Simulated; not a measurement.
# GdPd: parallel and opposed starts, part 2 of 2

A self-consistent run ends on one state, which hangs on the start. Several orders of GdPd are therefore started and their energies compared.

Plane-wave spin-polarised DFT; first run at PBE with U = 6 eV on Gd f; each input names its own settings.

So far. Step 2 (Run 1 (ferro ++)): The run ends ferromagnetic, with moments up to 7.10 μB.

## (3) Order 2, typed as antiferro +−

Level of this step: PBE with U = 6 eV on Gd f; plane-wave spin-polarised DFT, collinear, default PAW files, self-consistent single point.

Opposed moments come next; the k mesh has the same density, so that energies compare.

input.yaml

```yaml
crystal:
  lattice:
    - [1.868, -5.275, 0.0]
    - [1.868, 5.275, 0.0]
    - [0.0, 0.0, 4.548]
  atoms:
    - { symbol: Gd, position: [0.86, 0.14, 0.25], spin: 7.0 }
    - { symbol: Gd, position: [0.14, 0.86, 0.75], spin: -7.0 }
    - { symbol: Pd, position: [0.585, 0.415, 0.25] }
    - { symbol: Pd, position: [0.415, 0.585, 0.75] }
magnetization:
  spin_polarized: true
kpoints:
  mp_grid: { grid: [10, 10, 8] }
hamiltonian:
  xc: pbe
  hubbard: { sites: [{ species: Gd, l: f, u_eff: 6.0 }] }
scf:
  occupations: { method: fermi_dirac, width: 0.15 }
  lower_state_search: "off"
checkpoint:
  write: ground.run
  compress: false
  write_wavefunctions: false
  write_every: 100000
```

Command:

```
dft run input.yaml --threads 2 --pin off --max-ram 5120MiB --backend cpu --events-out ev --progress --plain --runs-dir out
```

Numbers of over 12 decimals in the logs are rounded to 6 here.

Output:

```text
[...]
Crystal: 4 atoms, lattice volume = 89.629 Å³
Basis set: ecut = 420 eV, 1745 PW (Γ)
Bands: 52, of which v1, the nominal top of the filled ones, is band 36 counted from 1 (35 counted from 0)
Symmetry: 4 space group operations
[...]
k-points: 155 of 800 (time reversal used)
[...]
Starting moments: Σ|m| = 14 μB on 2 of 4 sites
Starting magnetic order: antiferromagnet; an inversion exchanges its spin sublattices: spin-degenerate at every k-point
[...]
SCF iter   1: F=—  HF=-32650.085952 eV  |F-HF|=—  |Δ(HF+E_count)|=         —  Δρ=4.32e-1 (↑4.32e-1 ↓4.32e-1)  dr2=1.09e3  dr2_m=8.79e0  M=0.000 μB ∫|m|=7.854 μB  β_m=0.30  ethr=3.10e-3  ⟨swp⟩=5.5  Hψ=52041  notcnv=0
[...]
SCF iter  14: F=-32613.347367 eV  HF=-32613.347367 eV  |F-HF|=1.47e-9  |Δ(HF+E_count)|=   5.71e-8  Δρ=1.90e-6 (↑1.90e-6 ↓1.88e-6)  dr2=1.37e-8  dr2_m=6.94e-11  M=0.000 μB ∫|m|=14.540 μB  ethr=1.39e-10  ⟨swp⟩=5.5  Hψ=59622  notcnv=0
SCF 1, on 52 bands, converged in 14 iterations: F = -32613.347367 eV; the run's SCF on all bands comes behind
[...]
SCF converged after 14 iterations
Magnetization: 0.0000 μB (36.0000 up, 36.0000 down)
Absolute magnetization: 14.5421 μB (∫|ρ↑−ρ↓|, with the PAW one-centre terms)
[...]
Per-site moments (μB) at R_I (Å): [(7.073400, 1.196765625), (-7.073400, 1.196765625), (0.00557668, 1.194664), (-0.00557664, 1.194664)]
Free energy (F): -32613.347367 eV
[...]
Internal energy: -32613.160231 eV  (E = F + TS)
E sigma→0 (E₀):  -32613.253799 eV
Entropy (-TS):   -0.187136 eV (-46.784 meV/atom)
Fermi energy:    15.995372 eV
[...]
--- Band table (eV; the first three rows and the last of 310) ---
  k-point 0 ↑: bands = [... 32 lower, 13.3483, 13.7377, 14.2570, 16.9401, 17.0475, 17.3895, 18.1525, 18.1932, ... 12 higher]
  k-point 1 ↑: bands = [... 32 lower, 13.3268, 13.6062, 14.3677, 16.6788, 17.0518, 17.3835, 17.9210, 18.0291, ... 12 higher]
  k-point 2 ↑: bands = [... 32 lower, 13.4279, 13.4414, 14.6855, 15.8437, 17.1645, 17.3193, 17.5111, 17.5921, ... 12 higher]
  k-point 154 ↓: bands = [... 32 lower, 13.2850, 13.3308, 13.3880, 15.3351, 15.3917, 17.5705, 18.0787, 18.1050, ... 12 higher]
Bands: 53, of which v1, the nominal top of the filled ones, is band 36 counted from 1 (35 counted from 0)
[...]
SCF iter   2: F=-32613.347367 eV  HF=-32613.347367 eV  |F-HF|=5.57e-10  |Δ(HF+E_count)|=   2.16e-8  Δρ=1.56e-6 (↑1.56e-6 ↓1.55e-6)  dr2=1.00e-8  dr2_m=4.74e-11  M=0.000 μB ∫|m|=14.540 μB  ethr=1.75e-11  ⟨swp⟩=6.9  Hψ=61222  notcnv=0
SCF 2 converged in 2 iterations: F = -32613.347367 eV  dr2 = 1.00e-8
SCF converged after 16 iterations (14 of them on 52 bands)
Magnetization: 0.0000 μB (36.0000 up, 36.0000 down)
Absolute magnetization: 14.5421 μB (∫|ρ↑−ρ↓|, with the PAW one-centre terms)
[...]
Per-site moments (μB) at R_I (Å): [(7.073400, 1.196765625), (-7.073400, 1.196765625), (0.00557671, 1.194664), (-0.00557669, 1.194664)]
Free energy (F): -32613.347367 eV
[...]
Internal energy: -32613.160231 eV  (E = F + TS)
E sigma→0 (E₀):  -32613.253799 eV
Entropy (-TS):   -0.187136 eV (-46.784 meV/atom)
Fermi energy:    15.995372 eV
[...]
--- Band table (eV; the first three rows and the last of 310) ---
  k-point 0 ↑: bands = [... 32 lower, 13.3483, 13.7377, 14.2570, 16.9401, 17.0475, 17.3895, 18.1525, 18.1932, ... 13 higher]
  k-point 1 ↑: bands = [... 32 lower, 13.3268, 13.6062, 14.3677, 16.6788, 17.0518, 17.3835, 17.9210, 18.0291, ... 13 higher]
  k-point 2 ↑: bands = [... 32 lower, 13.4279, 13.4414, 14.6855, 15.8437, 17.1645, 17.3193, 17.5111, 17.5921, ... 13 higher]
  k-point 154 ↓: bands = [... 32 lower, 13.2850, 13.3308, 13.3880, 15.3351, 15.3917, 17.5705, 18.0787, 18.1050, ... 13 higher]
Occupation matrices written to <dir>
```

Run time: 2.5 min. Hardware: 2 threads of Arm Neoverse V2, shared host; peak memory 1.4 GiB; 5.1 min of CPU time.

Site moment by atom:

| atom | site moment (μB) |
| --- | --- |
| Gd1 | 7.07 |
| Gd2 | -7.07 |
| Pd3 | 0.01 |
| Pd4 | -0.01 |

The run ends antiferromagnetic, with moments up to 7.07 μB, 3.33 meV an atom above the first run in free energy.

## (4) Run 3 (antiferro q=(1/2,1/2,0) +−−+)

Wavevectors q are in fractions of the reciprocal vectors of the first cell as typed.

This order needs a doubled cell of 8 atoms.

input.yaml, the sections that differ from step 3:

```yaml
crystal:
  lattice:
    - [3.736, -10.55, 0.0]
    - [3.736, 0.0, 0.0]
    - [0.0, 0.0, 4.548]
  atoms:
    - { symbol: Gd, position: [0.36, 0.14, 0.25], spin: 7.0 }
    - { symbol: Gd, position: [0.86, 0.14, 0.25], spin: -7.0 }
    - { symbol: Gd, position: [0.64, 0.86, 0.75], spin: -7.0 }
    - { symbol: Gd, position: [0.14, 0.86, 0.75], spin: 7.0 }
    - { symbol: Pd, position: [0.085, 0.415, 0.25] }
    - { symbol: Pd, position: [0.585, 0.415, 0.25] }
    - { symbol: Pd, position: [0.915, 0.585, 0.75] }
    - { symbol: Pd, position: [0.415, 0.585, 0.75] }
kpoints:
  mp_grid: { grid: [5, 10, 8] }
# magnetization, hamiltonian, scf, checkpoint: as in step 3
```

Output:

```text
Gd: projections on atomic orbitals take those of the free atom [Kr 4d10] 4f7 5s2 5p6 5d1 6s2, of charge +0.00 (hamiltonian.pseudopotentials.projection_atoms); the dataset's partial waves leave at most 2.5e-4 of an orbital's norm unspanned inside its sphere
[...]
k-point 1 ↑: bands = [... 68 lower, 13.6120, 14.3641, 16.2629, 16.6232, 16.7093, 17.0644, 17.2517, 17.3602, ... 30 higher]
  k-point 2 ↑: bands = [... 68 lower, 13.4501, 14.6760, 15.8164, 15.9056, 16.0731, 17.2525, 17.2546, 17.3910, ... 30 higher]
  k-point 89 ↓: bands = [... 68 lower, 13.7276, 13.7276, 15.7583, 15.7583, 15.9346, 15.9346, 17.3971, 17.3971, ... 30 higher]
Occupation matrices written to <dir>
[key lines of the parts left out:]
SCF converged after 16 iterations (14 of them on 104 bands)
Magnetization: 0.0000 μB (72.0000 up, 72.0000 down)
Free energy (F): -65226.691074 eV
Fermi energy:    16.006658 eV
```

Elapsed: 4.6 min, on 2 threads; peak memory 2.7 GiB.

The run was cut off at the time limit after its SCF loop had closed; no result of it is taken.

## (5) Run 4 (antiferro q=(1/2,1/2,1/2) +−+−)

The cell is doubled to 8 atoms to hold this order.

input.yaml, the sections that differ from step 4:

```yaml
crystal:
  lattice:
    - [3.736, -10.55, 0.0]
    - [3.736, 0.0, 0.0]
    - [1.868, -5.275, 4.548]
  atoms:
    - { symbol: Gd, position: [0.235, 0.14, 0.25], spin: 7.0 }
    - { symbol: Gd, position: [0.735, 0.14, 0.25], spin: -7.0 }
    - { symbol: Gd, position: [0.265, 0.86, 0.75], spin: 7.0 }
    - { symbol: Gd, position: [0.765, 0.86, 0.75], spin: -7.0 }
    - { symbol: Pd, position: [0.96, 0.415, 0.25] }
    - { symbol: Pd, position: [0.46, 0.415, 0.25] }
    - { symbol: Pd, position: [0.54, 0.585, 0.75] }
    - { symbol: Pd, position: [0.04, 0.585, 0.75] }
kpoints:
  mp_grid: { grid: [6, 12, 12] }
# magnetization, hamiltonian, scf, checkpoint: as in step 4
```

Output:

```text
Gd: projections on atomic orbitals take those of the free atom [Kr 4d10] 4f7 5s2 5p6 5d1 6s2, of charge +0.00 (hamiltonian.pseudopotentials.projection_atoms); the dataset's partial waves leave at most 2.5e-4 of an orbital's norm unspanned inside its sphere
Pd: projections on atomic orbitals take those of the free atom [Ar 3d10] 4s2 4p6 4d10, of charge +0.00 (hamiltonian.pseudopotentials.projection_atoms); the dataset's partial waves leave at most 1.0e-5 of an orbital's norm unspanned inside its sphere
[...]
spin=Collinear: Kerker preconditioning applied to the charge; magnetization (m = ρ↑ − ρ↓) channel mixes plain (no charge-response kernel on spin).
SCF iter   2: F=—  HF=-65376.738387 eV  |F-HF|=—  |Δ(HF+E_count)|=    7.70e1  Δρ=5.14e-1 (↑5.14e-1 ↓5.14e-1)  dr2=1.61e3  dr2_m=3.73e1  M=-0.000 μB ∫|m|=8.442 μB  β_m=0.30  ethr=3.10e-3  ⟨swp⟩=14.4  Hψ=331210  notcnv=0  defer=2329
SCF iter   3: F=—  HF=-65206.132800 eV  |F-HF|=—  |Δ(HF+E_count)|=    1.71e2  Δρ=2.98e-1 (↑2.98e-1 ↓2.98e-1)  dr2=1.09e1  dr2_m=1.43e2  M=-0.000 μB ∫|m|=29.376 μB  β_m=1.00  ethr=3.10e-3  ⟨swp⟩=15.3  Hψ=429560  notcnv=3  defer=2184
```

Wall time 4.7 min (2 threads); peak memory 4.9 GiB.

The run was cut off at its time limit.

## (6) Energies of the orders

Lowest of the starts tried; no proof of the ground state. Ranking, by row:

| typed order | final state | order kept | energy over the lowest (meV an atom) | energy (meV a magnetic atom) | largest moment (μB) | net moment (μB a cell) | atoms |
| --- | --- | --- | --- | --- | --- | --- | --- |
| ferro ++ | ferromagnetic | yes | 0 | 0 | 7.098 | 14.64 | 4 |
| antiferro +- | antiferromagnetic | yes | 3.33 | 6.661 | 7.073 | 0 | 4 |

## (7) Outcome

| Property | Result |
| --- | --- |
| lowest state found | ferromagnetic (typed ferro ++) |
| largest site moment in that state | 7.10 μB |
| net moment a cell in that state | 14.6 μB |
| next state | antiferromagnetic, 6.66 meV a magnetic atom higher |

In words: Of the runs that finished, the ferromagnetic state from the start «ferro ++» lies lowest, with moments up to 7.10 μB, 6.7 meV a magnetic atom below the next, an antiferromagnetic state. The moments on Gd change by no more than 1 % between the orders, so they keep their size. Not in the ranking, since the run did not finish: «antiferro q=(1/2,1/2,0) +−−+» and «antiferro q=(1/2,1/2,1/2) +−+−».

What this leaves open: Only free energies at a smearing of 0.15 eV are compared; with states at the Fermi level the differences shift at zero width. Only 2 distinct end states were reached, which is no proof of the ground state: further patterns and wavevectors are not in the ranking. The cell is a database entry; whether it is the phase that this substance takes at low temperature was not checked, so the results belong to this structure alone. The program's own search for lower states was off in the run that this rests on. The 4f shell is half filled, so it carries no orbital moment to first order.

[Logs and program files are shortened in this print: banners, set-up blocks, solver, clock and traceback lines can be left out without a mark of their own.]

[Logs are printed without paths, hosts, clocks, repeated set-up lines and the standing remarks that a program may print on its own settings, such as how far it seeks lower states.]

[Hosts, paths, dates, database ids (printed as entryN), source tags and the programs' standing remarks are cut or masked in the printed files.]

[Where a cell is said to come from a database of computed structures, the database is the Materials Project.]
